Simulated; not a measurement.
# NaI (Fm-3m): Sr_Na, q = 0

Aim: the structure, spin and electronic states of Sr_Na in NaI (Fm-3m) with charge 0. The model is a cell of 54 host atoms with 1 Na taken out and 1 Sr put in.

Main program and level: unnamed code; plane-wave PAW DFT, PBEsol; relaxation and single points of a defect supercell.

**1. The starting structure**

The cell holds 54 atoms: 26 Na, 27 I and 1 Sr. Its edges and angles: a = 13.582 Å, b = 13.582 Å, c = 13.582 Å, α = 60.0°, β = 60.0°, γ = 60.0°. It derives from NaI (space group Fm-3m). Nearest the centre at fractional (0.667, 0.667, 0.333): Sr51 at 0.00 Å, I28 at 3.20 Å, I44 at 3.20 Å, I32 at 3.20 Å, I34 at 3.20 Å, I46 at 3.20 Å, I50 at 3.20 Å, Na53 at 4.53 Å.

Screening for the image-charge correction: ε∞ = 3.48, ε0 = 7.34, computed on the host (DFPT, PBEsol).

The cell's shortest repeat is 13.6 Å.

The run is spin-polarised, with the moment locked to 1 μB.

**2. Relaxing the atoms, PBEsol**

Each atom starts 0.05 Å or so off its site in a random direction: a symmetric start keeps its symmetry, and would miss off-centre moves and Jahn–Teller distortions. Forces are taken at one point at (¼, ¼, ¼). The electron count is odd, so at least one spin is unpaired; this run locks the moment at 1 μB.

q0_M1.relax/input.yaml

```yaml
crystal:
  lattice:
    - [0.0, 9.60390783, 9.60390783]
    - [9.60390783, 0.0, 9.60390783]
    - [9.60390783, 9.60390783, 0.0]
  atoms:
    - { symbol: Na, position: [0.0, 0.0, 0.0] }
    - { symbol: I, position: [0.16666667, 0.16666667, 0.16666667] }
    - { symbol: Na, position: [0.0, 0.0, 0.33333333] }
    - { symbol: I, position: [0.16666667, 0.16666667, 0.5] }
    - { symbol: Na, position: [0.0, 0.0, 0.66666667] }
    - { symbol: I, position: [0.16666667, 0.16666667, 0.83333333] }
    - { symbol: Na, position: [0.0, 0.33333333, 0.0] }
    - { symbol: I, position: [0.16666667, 0.5, 0.16666667] }
    - { symbol: Na, position: [0.0, 0.33333333, 0.33333333] }
    - { symbol: I, position: [0.16666667, 0.5, 0.5] }
    - { symbol: Na, position: [0.0, 0.33333333, 0.66666667] }
    - { symbol: I, position: [0.16666667, 0.5, 0.83333333] }
    - { symbol: Na, position: [0.0, 0.66666667, 0.0] }
    - { symbol: I, position: [0.16666667, 0.83333333, 0.16666667] }
    - { symbol: Na, position: [0.0, 0.66666667, 0.33333333] }
    - { symbol: I, position: [0.16666667, 0.83333333, 0.5] }
    - { symbol: Na, position: [0.0, 0.66666667, 0.66666667] }
    - { symbol: I, position: [0.16666667, 0.83333333, 0.83333333] }
    - { symbol: Na, position: [0.33333333, 0.0, 0.0] }
    - { symbol: I, position: [0.5, 0.16666667, 0.16666667] }
    - { symbol: Na, position: [0.33333333, 0.0, 0.33333333] }
    - { symbol: I, position: [0.5, 0.16666667, 0.5] }
    - { symbol: Na, position: [0.33333333, 0.0, 0.66666667] }
    - { symbol: I, position: [0.5, 0.16666667, 0.83333333] }
    - { symbol: Na, position: [0.33333333, 0.33333333, 0.0] }
    - { symbol: I, position: [0.5, 0.5, 0.16666667] }
    - { symbol: Na, position: [0.33333333, 0.33333333, 0.33333333] }
    - { symbol: I, position: [0.5, 0.5, 0.5] }
    - { symbol: Na, position: [0.33333333, 0.33333333, 0.66666667] }
    - { symbol: I, position: [0.5, 0.5, 0.83333333] }
    - { symbol: Na, position: [0.33333333, 0.66666667, 0.0] }
    - { symbol: I, position: [0.5, 0.83333333, 0.16666667] }
    - { symbol: Na, position: [0.33333333, 0.66666667, 0.33333333] }
    - { symbol: I, position: [0.5, 0.83333333, 0.5] }
    - { symbol: Na, position: [0.33333333, 0.66666667, 0.66666667] }
    - { symbol: I, position: [0.5, 0.83333333, 0.83333333] }
    - { symbol: Na, position: [0.66666667, 0.0, 0.0] }
    - { symbol: I, position: [0.83333333, 0.16666667, 0.16666667] }
    - { symbol: Na, position: [0.66666667, 0.0, 0.33333333] }
    - { symbol: I, position: [0.83333333, 0.16666667, 0.5] }
    - { symbol: Na, position: [0.66666667, 0.0, 0.66666667] }
    - { symbol: I, position: [0.83333333, 0.16666667, 0.83333333] }
    - { symbol: Na, position: [0.66666667, 0.33333333, 0.0] }
    - { symbol: I, position: [0.83333333, 0.5, 0.16666667] }
    - { symbol: Na, position: [0.66666667, 0.33333333, 0.33333333] }
    - { symbol: I, position: [0.83333333, 0.5, 0.5] }
    - { symbol: Na, position: [0.66666667, 0.33333333, 0.66666667] }
    - { symbol: I, position: [0.83333333, 0.5, 0.83333333] }
    - { symbol: Na, position: [0.66666667, 0.66666667, 0.0] }
    - { symbol: I, position: [0.83333333, 0.83333333, 0.16666667] }
    - { symbol: Sr, position: [0.66666667, 0.66666667, 0.33333333] }
    - { symbol: I, position: [0.83333333, 0.83333333, 0.5] }
    - { symbol: Na, position: [0.66666667, 0.66666667, 0.66666667] }
    - { symbol: I, position: [0.83333333, 0.83333333, 0.83333333] }
  host:
    repeats: [3, 3, 3]
    atoms:
      - { symbol: Na, position: [0.0, 0.0, 0.0] }
      - { symbol: I, position: [0.5, 0.5, 0.5] }
basis:
  ecutwfc: 420
  xc_grid: 2
hamiltonian:
  xc: pbesol
  pseudopotentials: { kind: paw, paw: { folder: soft_1 }, xc_functional: pbe }
kpoints:
  mp_grid: { grid: [1, 1, 1], shift: [0.25, 0.25, 0.25] }
magnetization:
  spin_polarized: true
  initial_magnetization: 1
  spin_locking: { lock_magnetization: hard }
scf:
  occupations: { method: fixed }
  max_iter: 60
output:
  forces: true
  charged_corrections:
    epsilon: 3.48
    static_epsilon: 7.34
    defect_position: [0.666667, 0.666667, 0.333333]
relax:
  f_tol: 0.02
  max_steps: 80
  random_displacement: { amplitude: 0.05, seed: 5216 }
checkpoint:
  write: "../q0_M1.relax.run"
  compress: false
  write_wavefunctions: true
  write_every: 100000
```

Run with:

```sh
> dft run input.yaml --threads 4 --pin off --max-ram 15073MiB --backend cpu --events-out ev --progress --plain --runs-dir out
```

Numbers of over 12 decimals in the logs are rounded to 6 here.

Output:

```text
[... repeated set-up lines and file paths are left out, and long positions are rounded to six places ...]
Engine: dft, aarch64-unknown-linux-gnu
Pseudopotentials: kind: paw
Pseudopotential: Na, paw, valence charge 9, recommended cutoff 420 eV (normal), soft_1/Na.paw
Pseudopotential: I, paw, valence charge 17, recommended cutoff 420 eV (normal), soft_1/I.paw
Pseudopotential: Sr, paw, valence charge 10, recommended cutoff 420 eV (normal), soft_1/Sr.paw
Functional definition: PBEsol
  exchange = pbesol_x
  correlation = pbesol_c
Crystal: 54 atoms, lattice volume = 1771.634 Å³
Basis set: ecut = 420 eV, 34621 PW (Γ), exchange–correlation on 192×192×192 points (8 copies of the dense FFT grid, shifted against one another)
Bands: 423, of which v1, the nominal top of the filled ones, is band 352 counted from 1 (351 counted from 0)
Symmetry: 1 space group operations
k-points: 1
Non-local potential: Na, projectors of the file, l = 0: 3, l = 1: 2, l = 2: 1
Non-local potential: I, projectors of the file, l = 0: 2, l = 1: 2, l = 2: 2, l = 3: 1
Non-local potential: Sr, projectors of the file, l = 0: 3, l = 1: 2, l = 2: 2
PAW form: soft (Blöchl's): semilocal exchange-correlation on the pseudo side does not see the compensation charge
PAW frozen core: Na, regenerated for the run's functional, and the local potential with it (the file was generated under x = pbe(κ = 0.804, μ = 0.219515), c = pbe(β = 0.066725))
PAW frozen core: I, regenerated for the run's functional, and the local potential with it (the file was generated under x = pbe(κ = 0.804, μ = 0.219515), c = pbe(β = 0.066725))
PAW frozen core: Sr, regenerated for the run's functional, and the local potential with it (the file was generated under x = pbe(κ = 0.804, μ = 0.219515), c = pbe(β = 0.066725))
PAW one-centre angular grid: Na, 110 points (default); XC on 64 Gauss nodes
PAW one-centre angular grid: I, 590 points (default); XC on 64 Gauss nodes
PAW one-centre angular grid: Sr, 110 points (default); XC on 64 Gauss nodes
Initial density: superposition of atomic densities (chi_scale 0.1, normalization cell, long waves kept (reshape's long-wave potential 0.06 eV rms))
Starting moments: Σ|m| = 1 μB on 54 of 54 sites
Initial wavefunctions: pseudopotential atomic-orbital guess
Functional: x = pbesol(κ = 0.804, μ = 0.123457), c = pbesol(β = 0.046)
SCF iter   1: F=—  HF=-242638.244046 eV  |F-HF|=—  |Δ(HF+E_count)|=         —  Δρ=3.10e-2 (↑3.01e-2 ↓3.10e-2)  dr2=7.23e1  dr2_m=1.02e-1  M=1.000 μB ∫|m|=1.017 μB  β_m=0.30  ethr=3.10e-3  ⟨swp⟩=7.0  Hψ=2624  notcnv=0  defer=136
preconditioner: auto → Resta (q_TF=auto, 2.339 Å⁻¹)  ε∞=3.8  [insulator: Δε(μ)=0.015 eV  Ē_g=6.724 eV  n_scr=386 (ndim 8)  ℏωp=11.3 eV  f_vac=0.003  ε∞_Penn≈3.8]
spin=Collinear: Resta preconditioning applied to the charge; magnetization (m = ρ↑ − ρ↓) channel mixes plain (no charge-response kernel on spin).
SCF iter   2: F=—  HF=-242618.761046 eV  |F-HF|=—  |Δ(HF+E_count)|=    1.95e1  Δρ=1.87e-2 (↑1.76e-2 ↓1.87e-2)  dr2=2.71e1  dr2_m=1.66e-2  M=1.000 μB ∫|m|=1.020 μB  β_m=0.51  ethr=3.10e-3  ⟨swp⟩=5.0  Hψ=1350  notcnv=0  defer=136
SCF iter   3: F=—  HF=-242606.896170 eV  |F-HF|=—  |Δ(HF+E_count)|=    1.19e1  Δρ=4.29e-3 (↑4.29e-3 ↓4.23e-3)  dr2=2.28e0  dr2_m=5.13e-3  M=1.000 μB ∫|m|=1.043 μB  β_m=0.59  ethr=3.10e-3  ⟨swp⟩=3.5  Hψ=1451  notcnv=0  defer=134
SCF iter   4: F=—  HF=-242606.167755 eV  |F-HF|=—  |Δ(HF+E_count)|=   7.28e-1  Δρ=2.02e-3 (↑2.02e-3 ↓1.92e-3)  dr2=4.12e-1  dr2_m=1.88e-3  M=1.000 μB ∫|m|=1.055 μB  β_m=0.78  ethr=3.24e-4  ⟨swp⟩=4.5  Hψ=1183  notcnv=0  defer=138
SCF iter   5: F=—  HF=-242606.072714 eV  |F-HF|=—  |Δ(HF+E_count)|=   9.50e-2  Δρ=5.43e-4 (↑5.37e-4 ↓5.43e-4)  dr2=2.56e-2  dr2_m=2.13e-5  M=1.000 μB ∫|m|=1.057 μB  β_m=0.88  ethr=5.85e-5  ⟨swp⟩=5.0  Hψ=1116  notcnv=0  defer=139
SCF iter   6: F=—  HF=-242606.076160 eV  |F-HF|=—  |Δ(HF+E_count)|=   3.45e-3  Δρ=1.21e-4 (↑1.21e-4 ↓1.02e-4)  dr2=1.38e-3  dr2_m=1.85e-5  M=1.000 μB ∫|m|=1.058 μB  β_m=0.94  ethr=3.64e-6  ⟨swp⟩=3.0  Hψ=1100  notcnv=0  defer=139
SCF iter   7: F=—  HF=-242606.075669 eV  |F-HF|=—  |Δ(HF+E_count)|=   4.91e-4  Δρ=5.75e-5 (↑5.75e-5 ↓4.88e-5)  dr2=2.68e-4  dr2_m=3.88e-6  M=1.000 μB ∫|m|=1.058 μB  β_m=0.86  ethr=1.96e-7  ⟨swp⟩=3.0  Hψ=1503  notcnv=0  defer=139
SCF iter   8: F=—  HF=-242606.075652 eV  |F-HF|=—  |Δ(HF+E_count)|=   1.71e-5  Δρ=1.97e-5 (↑1.97e-5 ↓1.23e-5)  dr2=3.55e-5  dr2_m=7.78e-7  M=1.000 μB ∫|m|=1.059 μB  β_m=0.93  ethr=3.81e-8  ⟨swp⟩=2.5  Hψ=1365  notcnv=0  defer=139
SCF iter   9: F=-242606.075665 eV  HF=-242606.075668 eV  |F-HF|=2.21e-6  |Δ(HF+E_count)|=   1.59e-5  Δρ=5.84e-6 (↑5.84e-6 ↓3.37e-6)  dr2=4.34e-6  dr2_m=6.96e-8  M=1.000 μB ∫|m|=1.059 μB  ethr=1.42e-9  ⟨swp⟩=4.0  Hψ=2586  notcnv=0
SCF 1 converged in 9 iterations: F = -242606.075665 eV  dr2 = 4.34e-6
  greatest PAW one-centre occupation: 0.999 electrons in one spin orbital (limit 2), on the Na atom at site 22 (counted from 0), in its partial waves of l = 0
relax step   1: F+E_penalty+E_count = -242606.07566537 eV  Δ(F+E_penalty+E_count) = +0.000e0 eV  max|allowed force component| = 2.233e-1 eV/Å  Δτ_max = 0.0000 Å  (9 SCF iters, dr2 threshold 1.00e-5 eV, accepted)
[... the SCF cycles and remarks between the steps are left out from here to the last step ...]
relax step   2: F+E_penalty+E_count = -242606.24144026 eV  Δ(F+E_penalty+E_count) = -1.658e-1 eV  max|allowed force component| = 1.241e-1 eV/Å  Δτ_max = 0.0871 Å  (6 SCF iters, dr2 threshold 3.12e-6 eV, accepted)
relax step   3: F+E_penalty+E_count = -242606.27763396 eV  Δ(F+E_penalty+E_count) = -3.619e-2 eV  max|allowed force component| = 1.218e-2 eV/Å  Δτ_max = 0.0487 Å  (6 SCF iters, dr2 threshold 9.63e-7 eV, accepted)
iter 1 solved again at ethr=6.81e-11 eV; its pass at ethr=3.10e-3 eV (dr2=4.79e-7 eV) is discarded
SCF iter   1: F=—  HF=-242606.277634 eV  |F-HF|=—  |Δ(HF+E_count)|=         —  Δρ=2.73e-6 (↑2.73e-6 ↓2.64e-6)  dr2=4.76e-7  dr2_m=5.20e-10  M=1.000 μB ∫|m|=1.058 μB  β_m=0.30  ethr=6.81e-11  ⟨swp⟩=1.0  Hψ=2210  notcnv=0  defer=138
SCF iter   2: F=—  HF=-242606.277634 eV  |F-HF|=—  |Δ(HF+E_count)|=   3.23e-9  Δρ=1.75e-6 (↑1.75e-6 ↓1.69e-6)  dr2=2.41e-7  dr2_m=2.76e-10  M=1.000 μB ∫|m|=1.058 μB  β_m=0.57  ethr=6.78e-11  ⟨swp⟩=2.0  Hψ=1284  notcnv=0  defer=138
SCF iter   3: F=-242606.277634 eV  HF=-242606.277634 eV  |F-HF|=1.72e-8  |Δ(HF+E_count)|=   1.02e-7  Δρ=4.77e-7 (↑4.77e-7 ↓4.77e-7)  dr2=3.03e-8  dr2_m=1.04e-11  M=1.000 μB ∫|m|=1.058 μB  ethr=1.42e-11  ⟨swp⟩=2.5  Hψ=2617  notcnv=0
SCF 4 converged in 3 iterations: F = -242606.277634 eV  dr2 = 3.03e-8
relax step   4: F+E_penalty+E_count = -242606.27763412 eV  Δ(F+E_penalty+E_count) = -1.587e-7 eV  max|allowed force component| = 1.217e-2 eV/Å  Δτ_max = 0.0000 Å  (3 SCF iters, accepted)
NSCF: frozen V_eff on 1 k-points
the band table was solved once a step of the walk had ended and its energy, with any forces and stress, was formed, with the checks that follow a solve (3903 applications of the Hamiltonian). They found nothing against the state; [...]
SCF converged after 3 iterations
Magnetization: 1.0000 μB (352.0000 up, 351.0000 down)
Absolute magnetization: 1.0412 μB (∫|ρ↑−ρ↓|, with the PAW one-centre terms)
Spin contamination: 0.0003 ħ² per cell (⟨S²⟩ above its minimum at these occupations)
Per-site moments (μB) at R_I (Å): [(0.00849535, 1.294636), (0.00372568, 1.303125), (0.00898458, 1.321135), [... 51 left out ...]
Free energy (F): -242606.277634 eV
Harris-Foulkes:  -242606.277634 eV  (|F-HF|=1.72e-8)
Internal energy: -242606.277634 eV  (E = F + TS)
E sigma→0 (E₀):  -242606.277634 eV
Fermi energy:    7.228454 (↑ 7.228454, ↓ 3.391084) eV
--- Per-component energies (eV) ---
  E_band       = -16206.444682
  E_kinetic    = 7501.047765
  E_local      = -97481.793786  (includes V_loc(G=0)·N_el)
  E_nonlocal   = 10688.908191
  E_hartree    = 39498.606667
  E_xc         = -4021.153029
  E_vxc        = -4383.314963  (∫ρ·V_xc dr)
  E_paw        = -137049.022616  (= ΣΔE_a)
  E_vpaw       = -11528.435846  (= ΣTr[D̂ρ^β])
  E_aug_tail   = -0.065900  (compensation charges beyond the density's cutoff)
  E_ewald      = -61755.488981
  E_core_change = 12.684055  (= ΣΔE_core)
  E_smearing   = -0.000000  (= −TS)
  E_closure    = -0.000000  (closes the sum)
  Σ components = -242606.277634   (vs F -242606.277634, Δ=0.00e0)
--- Forces (eV/Å), atoms counted from 1 ---
  atom   1  Na     0.00182590     0.00220105    -0.01216909
  atom   2  I     -0.00105822    -0.00194364     0.00481553
  [... 25 atoms left out ...]
  atom  28  I      0.00100682    -0.00159088    -0.00794811
  [... 3 atoms left out ...]
  atom  32  I      0.00223903    -0.00766941     0.00003774
  atom  33  Na     0.00019006    -0.00015641    -0.00441006
  atom  34  I      0.00778994    -0.00083477    -0.00057273
  [... 9 atoms left out ...]
  atom  44  I     -0.00483770    -0.00001162    -0.00042077
  [... 1 atom left out ...]
  atom  46  I      0.00256904     0.00921358    -0.00031791
  atom  47  Na    -0.00027235     0.00125137     0.00002588
  [... 2 atoms left out ...]
  atom  50  I      0.00228129     0.00014232     0.00754074
  atom  51  Sr    -0.00031421     0.00156327    -0.00036404
  [... 1 atom left out ...]
  atom  53  Na     0.00038875     0.00192885    -0.00062900
  [... 1 atom left out ...]
  max |Σ_I F_I| component: 1.30e-4 eV/Å
--- Band table (eV) ---
  k-point 0 ↑: bands = ["-46.7121", "-46.7119", "-46.7117", "-46.7112", [... 415 left out ...] "11.1906", "11.2770", "11.2792", "11.2927"]
  k-point 0 ↓: bands = ["-46.7096", "-46.7094", "-46.7091", "-46.7087", [... 415 left out ...] "11.2227", "11.3211", "11.3233", "11.3392"]
--- Relaxed structure (4 steps of the walk, 4 accepted, 0 SCFs on fresh bases) ---
  F+E_penalty+E_count = -242606.27763412 eV   max|allowed force component| = 1.217e-2 eV/Å
  atoms:
    - { symbol: Na, position: [0.003907, 0.003699, -0.003774] }
    - { symbol: I, position: [0.166990, 0.166916, 0.164861] }
    [... 25 atoms left out ...]
    - { symbol: I, position: [0.499779, 0.499172, 0.501181] }
    [... 3 atoms left out ...]
    - { symbol: I, position: [0.499804, 0.835314, 0.165000] }
    - { symbol: Na, position: [0.328534, 0.667250, 0.332486] }
    - { symbol: I, position: [0.499205, 0.834890, 0.500646] }
    [... 9 atoms left out ...]
    - { symbol: I, position: [0.835639, 0.499050, 0.165232] }
    [... 1 atom left out ...]
    - { symbol: I, position: [0.834863, 0.498798, 0.500878] }
    - { symbol: Na, position: [0.667092, 0.327325, 0.672766] }
    [... 2 atoms left out ...]
    - { symbol: I, position: [0.835177, 0.834882, 0.164579] }
    - { symbol: Sr, position: [0.667431, 0.667097, 0.332821] }
    [... 1 atom left out ...]
    - { symbol: Na, position: [0.666962, 0.667265, 0.672237] }
    [... 1 atom left out ...]
```

It took 5.9 min on 4 threads of Arm Neoverse V1, shared host; peak memory 7.3 GiB; 23 min of CPU time.

Relaxation path:

| step | energy less that of the first step (eV) | largest force component (eV/Å) |
| --- | --- | --- |
| 1 | 0.0000 | 0.2233 |
| 2 | -0.1658 | 0.1241 |
| 3 | -0.2020 | 0.0122 |
| 4 | -0.2020 | 0.0122 |

The atoms that moved most (Å, from the sites as typed, ahead of the random displacement, the mean shift of all atoms taken out):

```
atom      dx      dy      dz  length
Na37   0.002  -0.061   0.062   0.087
Na47   0.000   0.059  -0.063   0.087
Na21   0.059  -0.061   0.001   0.084
Na13  -0.058   0.002   0.059   0.083
Na45  -0.055   0.002  -0.059   0.081
 Na9  -0.056   0.058  -0.006   0.081
Na35   0.057   0.001  -0.056   0.080
Na53   0.058   0.053  -0.001   0.079
```

The largest force component ends at 0.0122 eV/Å, within the tolerance of 0.02 eV/Å. The energy fell by 0.20 eV, counted from the randomly displaced start.

Neighbours of Sr51 at the end:

```
atom  distance (Å)
 I32         3.222
 I46         3.222
 I50         3.222
 I28         3.223
 I34         3.223
 I44         3.223
Na49         4.601
Na15         4.602
Na33         4.604
Na39         4.606
 Na9         4.607
Na13         4.608
Na53         4.608
Na45         4.608
Na35         4.610
Na21         4.612
```

(Continued in part 2 of 2.)

[Logs are printed without paths, hosts, clocks, repeated set-up lines and the standing remarks that a program may print on its own settings, such as how far it seeks lower states.]

[Hosts, paths, dates, database ids (printed as entryN), source tags and the programs' standing remarks are cut or masked in the printed files.]

[A defect's name tells the site on which it was built; relaxed atoms can leave that site.]

[For some hosts the program warned that the k-mesh of the response run may be too coarse for force constants and the static dielectric constant; such warnings are not shown here.]
